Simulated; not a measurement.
# Sr_i (6-fold void) (−1) in a 56-atom cell of SrAl2S4 (Cccm)

Aim: the structure, spin and electronic states of Sr_i (6-fold void) in SrAl2S4 (Cccm) with charge −1. The model is a cell of 56 host atoms with 1 Sr put in.

Program: an electronic-structure code. Level of theory: plane-wave PAW DFT, PBEsol; relaxation and single points of a defect supercell at fixed charge in a uniform background. Results are calculated unless marked as measured.

## Step 1: The starting structure

The cell holds 57 atoms: 9 Sr, 16 Al and 32 S. Its edges and angles: a = 14.695 Å, b = 11.978 Å, c = 11.937 Å, α = 75.8°, β = 52.2°, γ = 52.0°. It derives from SrAl2S4 (space group Cccm). Nearest the centre at fractional (0.111, 0.111, 0.889): Sr57 at 0.00 Å, S30 at 2.94 Å, S27 at 2.94 Å, Sr3 at 2.97 Å, Sr2 at 2.97 Å, S46 at 3.04 Å, S45 at 3.04 Å, S44 at 3.21 Å. The cell carries charge −1.

Known beforehand: the electronic dielectric constant, (5.15, 4.65, 4.64), and the static one, (9.32, 8.46, 7.92), from a response run on this crystal (DFPT, PBEsol) at that run's own cell.

The cell's shortest repeat is 11.8 Å.

The run is spin-polarised, with the moment locked to 1 μB.

## Step 2: Relaxing the atoms, PBEsol

Each atom starts 0.05 Å or so off its site in a random direction: a symmetric start keeps its symmetry, and would miss off-centre moves and Jahn–Teller distortions. Forces are taken at one point at (¼, ¼, ¼). The cell holds 1 electron more than the neutral one, with a uniform background that keeps it neutral on the whole. The electron count is odd, so at least one spin is unpaired; this run locks the moment at 1 μB.

Input file qm1_M1.relax/input.yaml:

```yaml
crystal:
  lattice:
    - [0.0, 10.36681709, 10.41477452]
    - [5.91708563, 0.0, 10.41477452]
    - [5.91708563, 10.36681709, 0.0]
  atoms:
    - { symbol: Sr, position: [0.375, 0.875, 0.125] }
    - { symbol: Sr, position: [0.375, 0.875, 0.625] }
    - { symbol: Sr, position: [0.875, 0.375, 0.125] }
    - { symbol: Sr, position: [0.875, 0.375, 0.625] }
    - { symbol: Sr, position: [0.125, 0.625, 0.375] }
    - { symbol: Sr, position: [0.125, 0.625, 0.875] }
    - { symbol: Sr, position: [0.625, 0.125, 0.375] }
    - { symbol: Sr, position: [0.625, 0.125, 0.875] }
    - { symbol: Al, position: [0.11860939, 0.88139061, 0.11981368] }
    - { symbol: Al, position: [0.11860939, 0.88139061, 0.61981368] }
    - { symbol: Al, position: [0.61860939, 0.38139061, 0.11981368] }
    - { symbol: Al, position: [0.61860939, 0.38139061, 0.61981368] }
    - { symbol: Al, position: [0.38139061, 0.61860939, 0.38018632] }
    - { symbol: Al, position: [0.38139061, 0.61860939, 0.88018632] }
    - { symbol: Al, position: [0.88139061, 0.11860939, 0.38018632] }
    - { symbol: Al, position: [0.88139061, 0.11860939, 0.88018632] }
    - { symbol: Al, position: [0.36981368, 0.13018632, 0.36860939] }
    - { symbol: Al, position: [0.36981368, 0.13018632, 0.86860939] }
    - { symbol: Al, position: [0.86981368, 0.63018632, 0.36860939] }
    - { symbol: Al, position: [0.86981368, 0.63018632, 0.86860939] }
    - { symbol: Al, position: [0.13018632, 0.36981368, 0.13139061] }
    - { symbol: Al, position: [0.13018632, 0.36981368, 0.63139061] }
    - { symbol: Al, position: [0.63018632, 0.86981368, 0.13139061] }
    - { symbol: Al, position: [0.63018632, 0.86981368, 0.63139061] }
    - { symbol: S, position: [0.32363615, 0.67636385, 0.09106717] }
    - { symbol: S, position: [0.32363615, 0.67636385, 0.59106717] }
    - { symbol: S, position: [0.82363615, 0.17636385, 0.09106717] }
    - { symbol: S, position: [0.82363615, 0.17636385, 0.59106717] }
    - { symbol: S, position: [0.17636385, 0.82363615, 0.40893283] }
    - { symbol: S, position: [0.17636385, 0.82363615, 0.90893283] }
    - { symbol: S, position: [0.67636385, 0.32363615, 0.40893283] }
    - { symbol: S, position: [0.67636385, 0.32363615, 0.90893283] }
    - { symbol: S, position: [0.34106717, 0.15893283, 0.07363615] }
    - { symbol: S, position: [0.34106717, 0.15893283, 0.57363615] }
    - { symbol: S, position: [0.84106717, 0.65893283, 0.07363615] }
    - { symbol: S, position: [0.84106717, 0.65893283, 0.57363615] }
    - { symbol: S, position: [0.15893283, 0.34106717, 0.42636385] }
    - { symbol: S, position: [0.15893283, 0.34106717, 0.92636385] }
    - { symbol: S, position: [0.65893283, 0.84106717, 0.42636385] }
    - { symbol: S, position: [0.65893283, 0.84106717, 0.92636385] }
    - { symbol: S, position: [0.41743096, 0.91743096, 0.33256904] }
    - { symbol: S, position: [0.41743096, 0.91743096, 0.83256904] }
    - { symbol: S, position: [0.91743096, 0.41743096, 0.33256904] }
    - { symbol: S, position: [0.91743096, 0.41743096, 0.83256904] }
    - { symbol: S, position: [0.08256904, 0.08256904, 0.16743096] }
    - { symbol: S, position: [0.08256904, 0.08256904, 0.66743096] }
    - { symbol: S, position: [0.58256904, 0.58256904, 0.16743096] }
    - { symbol: S, position: [0.58256904, 0.58256904, 0.66743096] }
    - { symbol: S, position: [0.08256904, 0.58256904, 0.16743096] }
    - { symbol: S, position: [0.08256904, 0.58256904, 0.66743096] }
    - { symbol: S, position: [0.58256904, 0.08256904, 0.16743096] }
    - { symbol: S, position: [0.58256904, 0.08256904, 0.66743096] }
    - { symbol: S, position: [0.41743096, 0.41743096, 0.33256904] }
    - { symbol: S, position: [0.41743096, 0.41743096, 0.83256904] }
    - { symbol: S, position: [0.91743096, 0.91743096, 0.33256904] }
    - { symbol: S, position: [0.91743096, 0.91743096, 0.83256904] }
    - { symbol: Sr, position: [0.110877, 0.110877, 0.889123] }
  host:
    repeats: [1, 1, 1]
    atoms:
      - { symbol: Sr, position: [0.375, 0.875, 0.125] }
      - { symbol: Sr, position: [0.375, 0.875, 0.625] }
      # ... 54 more atoms of the perfect host
total_charge: -1
basis:
  ecutwfc: 420
  xc_grid: 2
hamiltonian:
  xc: pbesol
kpoints:
  mp_grid: { grid: [1, 1, 1], shift: [0.25, 0.25, 0.25] }
magnetization:
  spin_polarized: true
  initial_magnetization: 1
  spin_locking: { lock_magnetization: hard }
scf:
  occupations: { method: fixed }
  max_iter: 60
output:
  forces: true
  charged_corrections:
    epsilon: [5.15, 4.65, 4.64]
    static_epsilon: [9.32, 8.46, 7.92]
    defect_position: [0.110877, 0.110877, 0.889123]
relax:
  f_tol: 0.02
  max_steps: 80
  random_displacement: { amplitude: 0.05, seed: 4938 }
checkpoint:
  write: "../qm1_M1.relax.run"
  compress: false
  write_wavefunctions: true
  write_every: 100000
```

Launch:

```
$ dft run input.yaml --threads 4 --pin off --max-ram 7536MiB --backend cpu --events-out ev --progress --plain --runs-dir out
```

Numbers of over 12 decimals in the logs are rounded to 6 here.

The program printed:

```text
[... repeated set-up lines and file paths are left out, and long positions are rounded to six places ...]
Engine: dft, aarch64-unknown-linux-gnu
Pseudopotentials: kind: paw
Pseudopotential: Sr, paw, valence charge 10, recommended cutoff 420 eV (normal), Sr.paw
Pseudopotential: Al, paw, valence charge 3, recommended cutoff 420 eV (normal), Al.paw
Pseudopotential: S, paw, valence charge 6, recommended cutoff 420 eV (normal), S.paw
Functional definition: PBEsol
  exchange = pbesol_x
  correlation = pbesol_c
Crystal: 57 atoms, lattice volume = 1277.713 Å³
Basis set: ecut = 420 eV, 24919 PW (Γ), exchange–correlation on 200×162×160 points (8 copies of the dense FFT grid, shifted against one another)
Bands: 223, of which v1, the nominal top of the filled ones, is band 166 counted from 1 (165 counted from 0)
Symmetry: 1 space group operations
k-points: 1
Non-local potential: Sr, projectors of the file, l = 0: 3, l = 1: 2, l = 2: 2
Non-local potential: Al, projectors of the file, l = 0: 2, l = 1: 2, l = 2: 1
Non-local potential: S, projectors of the file, l = 0: 2, l = 1: 2, l = 2: 2
PAW form: soft (Blöchl's): semilocal exchange-correlation on the pseudo side does not see the compensation charge
PAW frozen core: Sr, regenerated for the run's functional, and the local potential with it (the file was generated under x = pbe(κ = 0.804, μ = 0.219515), c = pbe(β = 0.066725))
PAW frozen core: Al, regenerated for the run's functional, and the local potential with it (the file was generated under x = pbe(κ = 0.804, μ = 0.219515), c = pbe(β = 0.066725))
PAW frozen core: S, regenerated for the run's functional, and the local potential with it (the file was generated under x = pbe(κ = 0.804, μ = 0.219515), c = pbe(β = 0.066725))
PAW one-centre angular grid: Sr, 110 points (default); XC on 64 Gauss nodes
PAW one-centre angular grid: Al, 110 points (default); XC on 64 Gauss nodes
PAW one-centre angular grid: S, 110 points (default); XC on 64 Gauss nodes
Initial density: superposition of atomic densities (chi_scale 0.1, normalization cell, long waves kept (reshape's long-wave potential 0.23 eV rms))
Starting moments: Σ|m| = 1 μB on 57 of 57 sites
Initial wavefunctions: pseudopotential atomic-orbital guess
Functional: x = pbesol(κ = 0.804, μ = 0.123457), c = pbesol(β = 0.046)
SCF iter   1: F=—  HF=-68230.155596 eV  |F-HF|=—  |Δ(HF+E_count)|=         —  Δρ=2.16e-2 (↑2.16e-2 ↓2.02e-2)  dr2=7.82e1  dr2_m=6.30e-2  M=1.000 μB ∫|m|=1.010 μB  β_m=0.30  ethr=3.10e-3  ⟨swp⟩=9.0  Hψ=1992  notcnv=0  defer=106
preconditioner: auto → Resta (q_TF=auto, 2.178 Å⁻¹)  ε∞=4.1  [insulator: Δε(μ)=0.104 eV  Ē_g=9.496 eV  n_scr=196 (ndim 8)  ℏωp=16.7 eV  f_vac=0.000  ε∞_Penn≈4.1]
spin=Collinear: Resta preconditioning applied to the charge; magnetization (m = ρ↑ − ρ↓) channel mixes plain (no charge-response kernel on spin).
SCF iter   2: F=—  HF=-68217.554577 eV  |F-HF|=—  |Δ(HF+E_count)|=    1.26e1  Δρ=1.41e-2 (↑1.41e-2 ↓1.39e-2)  dr2=2.68e1  dr2_m=1.06e-2  M=1.000 μB ∫|m|=1.009 μB  β_m=0.52  ethr=3.10e-3  ⟨swp⟩=6.0  Hψ=866  notcnv=0  defer=110
SCF iter   3: F=—  HF=-68210.999742 eV  |F-HF|=—  |Δ(HF+E_count)|=    6.55e0  Δρ=5.26e-3 (↑5.26e-3 ↓5.21e-3)  dr2=4.61e0  dr2_m=1.19e-2  M=1.000 μB ∫|m|=1.043 μB  β_m=0.74  ethr=3.10e-3  ⟨swp⟩=5.0  Hψ=819  notcnv=0  defer=106
SCF iter   4: F=—  HF=-68210.966808 eV  |F-HF|=—  |Δ(HF+E_count)|=   3.29e-2  Δρ=3.99e-3 (↑3.68e-3 ↓3.99e-3)  dr2=4.32e0  dr2_m=5.88e-3  M=1.000 μB ∫|m|=1.052 μB  β_m=0.64  ethr=1.39e-3  ⟨swp⟩=5.0  Hψ=731  notcnv=0  defer=108
SCF iter   5: F=—  HF=-68210.558115 eV  |F-HF|=—  |Δ(HF+E_count)|=   4.09e-1  Δρ=2.50e-3 (↑2.18e-3 ↓2.50e-3)  dr2=1.54e0  dr2_m=2.21e-3  M=1.000 μB ∫|m|=1.076 μB  β_m=0.75  ethr=1.30e-3  ⟨swp⟩=3.0  Hψ=423  notcnv=0  defer=105
SCF iter   6: F=—  HF=-68210.390122 eV  |F-HF|=—  |Δ(HF+E_count)|=   1.68e-1  Δρ=1.03e-3 (↑7.93e-4 ↓1.03e-3)  dr2=2.36e-1  dr2_m=6.82e-4  M=1.000 μB ∫|m|=1.099 μB  β_m=0.86  ethr=4.66e-4  ⟨swp⟩=3.0  Hψ=430  notcnv=0  defer=109
SCF iter   7: F=—  HF=-68210.370890 eV  |F-HF|=—  |Δ(HF+E_count)|=   1.92e-2  Δρ=4.27e-4 (↑3.16e-4 ↓4.27e-4)  dr2=3.07e-2  dr2_m=1.83e-4  M=1.000 μB ∫|m|=1.111 μB  β_m=0.93  ethr=7.12e-5  ⟨swp⟩=3.5  Hψ=553  notcnv=0  defer=111
SCF iter   8: F=—  HF=-68210.370301 eV  |F-HF|=—  |Δ(HF+E_count)|=   5.89e-4  Δρ=1.02e-4 (↑7.57e-5 ↓1.02e-4)  dr2=1.13e-3  dr2_m=2.10e-5  M=1.000 μB ∫|m|=1.109 μB  β_m=0.93  ethr=9.26e-6  ⟨swp⟩=4.5  Hψ=586  notcnv=0  defer=111
SCF iter   9: F=—  HF=-68210.371647 eV  |F-HF|=—  |Δ(HF+E_count)|=   1.35e-3  Δρ=3.65e-5 (↑3.65e-5 ↓2.81e-5)  dr2=9.87e-5  dr2_m=4.43e-6  M=1.000 μB ∫|m|=1.106 μB  β_m=0.95  ethr=3.42e-7  ⟨swp⟩=4.0  Hψ=774  notcnv=0  defer=111
SCF iter  10: F=—  HF=-68210.371712 eV  |F-HF|=—  |Δ(HF+E_count)|=   6.45e-5  Δρ=1.59e-5 (↑1.59e-5 ↓1.20e-5)  dr2=1.70e-5  dr2_m=1.03e-6  M=1.000 μB ∫|m|=1.105 μB  β_m=0.96  ethr=2.98e-8  ⟨swp⟩=4.0  Hψ=667  notcnv=0  defer=111
SCF iter  11: F=—  HF=-68210.371726 eV  |F-HF|=—  |Δ(HF+E_count)|=   1.43e-5  Δρ=6.46e-6 (↑6.46e-6 ↓5.99e-6)  dr2=3.31e-6  dr2_m=2.36e-7  M=1.000 μB ∫|m|=1.104 μB  β_m=0.95  ethr=3.02e-9  ⟨swp⟩=8.0  Hψ=1440  notcnv=0
SCF iter  12: F=—  HF=-68210.371728 eV  |F-HF|=—  |Δ(HF+E_count)|=   2.00e-6  Δρ=2.83e-6 (↑2.83e-6 ↓2.33e-6)  dr2=3.36e-7  dr2_m=5.18e-8  M=1.000 μB ∫|m|=1.103 μB  β_m=0.97  ethr=9.99e-10  ⟨swp⟩=6.0  Hψ=1111  notcnv=0
SCF iter  13: F=-68210.371729 eV  HF=-68210.371728 eV  |F-HF|=2.28e-8  |Δ(HF+E_count)|=   3.73e-7  Δρ=1.23e-6 (↑1.23e-6 ↓1.03e-6)  dr2=7.07e-8  dr2_m=1.08e-8  M=1.000 μB ∫|m|=1.103 μB  ethr=1.01e-10  ⟨swp⟩=5.0  Hψ=1104  notcnv=0
SCF 1 converged in 13 iterations: F = -68210.371729 eV  dr2 = 7.07e-8
  greatest PAW one-centre occupation: 0.986 electrons in one spin orbital (limit 2), on the Sr atom at site 56 (counted from 0), in its partial waves of l = 0
relax step   1: F+E_penalty+E_count = -68210.37172851 eV  Δ(F+E_penalty+E_count) = +0.000e0 eV  max|allowed force component| = 2.472e0 eV/Å  Δτ_max = 0.0000 Å  (13 SCF iters, dr2 threshold 1.00e-5 eV, accepted)
[... the SCF cycles and remarks between the steps are left out from here to the last step ...]
relax step   2: F+E_penalty+E_count = -68211.54317825 eV  Δ(F+E_penalty+E_count) = -1.171e0 eV  max|allowed force component| = 1.290e0 eV/Å  Δτ_max = 0.1974 Å  (6 SCF iters, dr2 threshold 1.00e-4 eV, accepted)
relax step   3: F+E_penalty+E_count = -68212.21450069 eV  Δ(F+E_penalty+E_count) = -6.713e-1 eV  max|allowed force component| = 6.951e-1 eV/Å  Δτ_max = 0.2000 Å  (6 SCF iters, dr2 threshold 1.00e-4 eV, accepted)
relax step   4: F+E_penalty+E_count = -68212.38565241 eV  Δ(F+E_penalty+E_count) = -1.712e-1 eV  max|allowed force component| = 1.370e-1 eV/Å  Δτ_max = 0.2000 Å  (6 SCF iters, dr2 threshold 1.00e-4 eV, accepted)
relax step   5: F+E_penalty+E_count = -68212.38501965 eV  Δ(F+E_penalty+E_count) = +6.328e-4 eV  max|allowed force component| = 7.087e-2 eV/Å  Δτ_max = 0.0836 Å  (7 SCF iters, dr2 threshold 1.17e-6 eV, rejected (line search))
relax step   6: F+E_penalty+E_count = -68212.39970764 eV  Δ(F+E_penalty+E_count) = -1.406e-2 eV  max|allowed force component| = 5.951e-2 eV/Å  Δτ_max = 0.0415 Å  (8 SCF iters, accepted)
SCF iter   1: F=—  HF=-68212.410878 eV  |F-HF|=—  |Δ(HF+E_count)|=         —  Δρ=5.24e-4 (↑5.19e-4 ↓5.24e-4)  dr2=5.17e-2  dr2_m=7.54e-6  M=1.000 μB ∫|m|=1.118 μB  β_m=0.30  ethr=4.21e-5  ⟨swp⟩=6.0  Hψ=876  notcnv=0  defer=111
SCF iter   2: F=—  HF=-68212.404732 eV  |F-HF|=—  |Δ(HF+E_count)|=   6.15e-3  Δρ=3.22e-4 (↑3.17e-4 ↓3.22e-4)  dr2=1.14e-2  dr2_m=2.25e-6  M=1.000 μB ∫|m|=1.117 μB  β_m=0.44  ethr=1.56e-5  ⟨swp⟩=2.0  Hψ=464  notcnv=0  defer=111
SCF iter   3: F=—  HF=-68212.402745 eV  |F-HF|=—  |Δ(HF+E_count)|=   1.99e-3  Δρ=1.23e-4 (↑1.22e-4 ↓1.23e-4)  dr2=7.45e-4  dr2_m=3.73e-7  M=1.000 μB ∫|m|=1.117 μB  β_m=0.68  ethr=3.44e-6  ⟨swp⟩=3.0  Hψ=633  notcnv=0  defer=111
SCF iter   4: F=—  HF=-68212.402623 eV  |F-HF|=—  |Δ(HF+E_count)|=   1.22e-4  Δρ=1.84e-5 (↑1.83e-5 ↓1.84e-5)  dr2=2.86e-5  dr2_m=5.01e-8  M=1.000 μB ∫|m|=1.118 μB  β_m=0.71  ethr=2.25e-7  ⟨swp⟩=2.0  Hψ=649  notcnv=0  defer=108
SCF iter   5: F=—  HF=-68212.403704 eV  |F-HF|=—  |Δ(HF+E_count)|=   1.08e-3  Δρ=5.93e-6 (↑5.93e-6 ↓5.93e-6)  dr2=2.58e-6  dr2_m=7.30e-9  M=1.000 μB ∫|m|=1.118 μB  β_m=0.77  ethr=8.64e-9  ⟨swp⟩=3.0  Hψ=656  notcnv=0  defer=97
SCF iter   6: F=—  HF=-68212.403704 eV  |F-HF|=—  |Δ(HF+E_count)|=   6.97e-7  Δρ=2.03e-6 (↑2.03e-6 ↓1.97e-6)  dr2=4.87e-7  dr2_m=1.37e-9  M=1.000 μB ∫|m|=1.118 μB  β_m=0.84  ethr=7.81e-10  ⟨swp⟩=2.5  Hψ=653  notcnv=0  defer=97
iter 7 did not close the SCF: its close was put off for a magnetic moment that had not settled (scf_convergence_deferred on its scf_iter line)
SCF iter   7: F=-68212.403705 eV  HF=-68212.403705 eV  |F-HF|=5.36e-8  |Δ(HF+E_count)|=   2.05e-7  Δρ=7.95e-7 (↑7.95e-7 ↓7.69e-7)  dr2=8.31e-8  dr2_m=4.00e-10  M=1.000 μB ∫|m|=1.118 μB  β_m=0.91  ethr=3.02e-11  ⟨swp⟩=5.0  Hψ=1345  notcnv=0
SCF iter   8: F=-68212.403705 eV  HF=-68212.403705 eV  |F-HF|=1.16e-8  |Δ(HF+E_count)|=   7.88e-8  Δρ=3.06e-7 (↑3.06e-7 ↓2.89e-7)  dr2=1.37e-8  dr2_m=1.66e-10  M=1.000 μB ∫|m|=1.118 μB  ethr=2.51e-11  ⟨swp⟩=2.5  Hψ=1424  notcnv=0
SCF 7 converged in 8 iterations: F = -68212.403705 eV  dr2 = 1.37e-8
relax step   7: F+E_penalty+E_count = -68212.40370465 eV  Δ(F+E_penalty+E_count) = -3.997e-3 eV  max|allowed force component| = 1.403e-2 eV/Å  Δτ_max = 0.0388 Å  (8 SCF iters, accepted)
NSCF: frozen V_eff on 1 k-points
the band table was solved once a step of the walk had ended and its energy, with any forces and stress, was formed, with the checks that follow a solve (2440 applications of the Hamiltonian). They found nothing against the state; [...]
SCF converged after 8 iterations
Stability checked in part: among states of this total moment the steps that led to this state did not find it unstable. No probe was made; neither looks for a lower state of another moment (fixed_total_moment; see scf.lower_state_search)
Magnetization: 1.0000 μB (166.0000 up, 165.0000 down)
Absolute magnetization: 1.1187 μB (∫|ρ↑−ρ↓|, with the PAW one-centre terms)
Spin contamination: 0.0024 ħ² per cell (⟨S²⟩ above its minimum at these occupations)
Per-site moments (μB) at R_I (Å): [(0.024556, 1.248136), (0.00554088, 1.221812), (0.00648836, 1.224240), [... 54 left out ...]
Free energy (F): -68212.403705 eV
Harris-Foulkes:  -68212.403705 eV  (|F-HF|=1.16e-8)
Internal energy: -68212.403705 eV  (E = F + TS)
E sigma→0 (E₀):  -68212.403705 eV
Fermi energy:    8.541463 (↑ 8.541463, ↓ 8.320006) eV
--- Per-component energies (eV) ---
  E_band       = -987.837415
  E_kinetic    = 6049.219368
  E_local      = -10688.294911  (includes V_loc(G=0)·N_el)
  E_nonlocal   = 2906.904306
  E_hartree    = 3049.112669
  E_xc         = -5284.656666
  E_vxc        = -4759.933235  (∫ρ·V_xc dr)
  E_paw        = -49772.507949  (= ΣΔE_a)
  E_vpaw       = -593.956136  (= ΣTr[D̂ρ^β])
  E_aug_tail   = -0.000001  (compensation charges beyond the density's cutoff)
  E_ewald      = -14475.678250
  E_core_change = 3.497729  (= ΣΔE_core)
  E_smearing   = -0.000000  (= −TS)
  E_closure    = 0.000000  (closes the sum)
  E_deformation_potential = -12.709573  (in the stress; not in F)
  Σ components = -68212.403705   (vs F -68212.403705, Δ=0.00e0)
--- Forces (eV/Å), atoms counted from 1 ---
  atom   1  Sr    -0.00260032    -0.00219579     0.00056230
  atom   2  Sr    -0.00734935    -0.00109677    -0.00071160
  atom   3  Sr     0.01402877    -0.00086452     0.00043138
  [... 12 atoms left out ...]
  atom  16  Al    -0.00032774     0.00061341    -0.00467384
  [... 10 atoms left out ...]
  atom  27  S     -0.00350821     0.00283806     0.00022707
  [... 2 atoms left out ...]
  atom  30  S      0.00241713    -0.01273501    -0.00079086
  [... 11 atoms left out ...]
  atom  42  S      0.00453476    -0.00163424    -0.00542708
  [... 1 atom left out ...]
  atom  44  S     -0.00573037     0.00283008    -0.00446258
  atom  45  S     -0.00196973    -0.00309718     0.00306506
  atom  46  S      0.00584077     0.00447196     0.00737212
  [... 10 atoms left out ...]
  atom  57  Sr    -0.00550179     0.00079266    -0.00140047
  max |Σ_I F_I| component: 8.79e-6 eV/Å
--- Charged-cell corrections in eV (Makov–Payne, q = -1.000 e, ε = [9.320, 8.460, 7.920]) ---
  F (periodic)     = -68212.403705  (uncorrected; the corrections below are reported, never added to it)
  E_corr1          = +0.223219  (monopole, q²α_M/2ε̄L, of the cell on which ε is isotropic)
  F Makov-Payne    = -68212.180486  (F + E_corr1; no measured alignment; for a localised charge, not one spread in a band: unchecked)
  no potential alignment in this run, which stands beside a crystal: run the host's input off dft write-host-input, and read the two finished runs by dft place-levels (neither reads a slab, a wire or a sheet, whose cell leaves a vacuum)
--- Band table (eV) ---
  k-point 0 ↑: bands = ["-28.7830", "-28.7807", "-28.6613", "-28.6556", [... 215 left out ...] "10.9704", "11.0117", "11.0310", "11.0601"]
  k-point 0 ↓: bands = ["-28.7807", "-28.7776", "-28.6478", "-28.6359", [... 215 left out ...] "10.9996", "11.0379", "11.0660", "11.0867"]
--- Relaxed structure (7 steps of the walk, 6 accepted, 0 SCFs on fresh bases) ---
  F+E_penalty+E_count = -68212.40370465 eV   max|allowed force component| = 1.403e-2 eV/Å
  atoms:
    - { symbol: Sr, position: [0.370417, 0.878728, 0.122291] }
    - { symbol: Sr, position: [0.428858, 0.823449, 0.571676] }
    - { symbol: Sr, position: [0.820290, 0.427681, 0.177535] }
    [... 12 atoms left out ...]
    - { symbol: Al, position: [0.875509, 0.119508, 0.882006] }
    [... 10 atoms left out ...]
    - { symbol: S, position: [0.822222, 0.185428, 0.087965] }
    [... 2 atoms left out ...]
    - { symbol: S, position: [0.184064, 0.824461, 0.905388] }
    [... 11 atoms left out ...]
    - { symbol: S, position: [0.418916, 0.920673, 0.825927] }
    [... 1 atom left out ...]
    - { symbol: S, position: [0.920163, 0.417679, 0.834590] }
    - { symbol: S, position: [0.076110, 0.083192, 0.166285] }
    - { symbol: S, position: [0.082833, 0.078219, 0.672696] }
    [... 10 atoms left out ...]
    - { symbol: Sr, position: [0.124621, 0.124105, 0.876141] }
```

The job ended after 3 min (4 threads of Arm Neoverse V1, shared host; peak memory 3.2 GiB; 12 min of CPU time).

Step by step:

| step | energy less that of the first step (eV) | largest force component (eV/Å) |
| --- | --- | --- |
| 1 | 0.0000 | 2.4719 |
| 2 | -1.1714 | 1.2901 |
| 3 | -1.8428 | 0.6951 |
| 4 | -2.0139 | 0.1370 |
| 5 | -2.0133 | 0.0709 |
| 6 | -2.0280 | 0.0595 |
| 7 | -2.0320 | 0.0140 |

Relaxation step 5 was tried and not accepted.

The atoms that moved most (Å, from the sites as typed, ahead of the random displacement, the mean shift of all atoms taken out):

| atom | dx | dy | dz | length |
| --- | --- | --- | --- | --- |
| Sr3 | 0.624 | -0.021 | -0.022 | 0.625 |
| Sr2 | -0.619 | 0.007 | 0.023 | 0.619 |
| Sr57 | 0.003 | 0.010 | 0.280 | 0.280 |
| S31 | 0.087 | -0.003 | -0.122 | 0.150 |
| S39 | -0.075 | 0.011 | 0.119 | 0.141 |
| S47 | 0.042 | -0.120 | -0.011 | 0.128 |
| S34 | -0.031 | -0.028 | -0.109 | 0.116 |
| S26 | -0.067 | 0.000 | -0.094 | 0.115 |

The largest force component ends at 0.0140 eV/Å, within the tolerance of 0.02 eV/Å. The energy fell by 2.03 eV, counted from the randomly displaced start.

Neighbours of Sr57 at the end:

| atom | distance (Å) |
| --- | --- |
| S45 | 3.052 |
| S46 | 3.078 |
| S42 | 3.090 |
| S44 | 3.097 |
| S30 | 3.109 |
| S38 | 3.113 |
| S34 | 3.124 |
| S27 | 3.130 |

(Part 1 of 2 ends here.)

[Logs are printed without paths, hosts, clocks, repeated set-up lines and the standing remarks that a program may print on its own settings, such as how far it seeks lower states.]

[Hosts, paths, dates, database ids (printed as entryN), source tags and the programs' standing remarks are cut or masked in the printed files.]

[A defect's name tells the site on which it was built; relaxed atoms can leave that site.]

[For some hosts the program warned that the k-mesh of the response run may be too coarse for force constants and the static dielectric constant; such warnings are not shown here.]
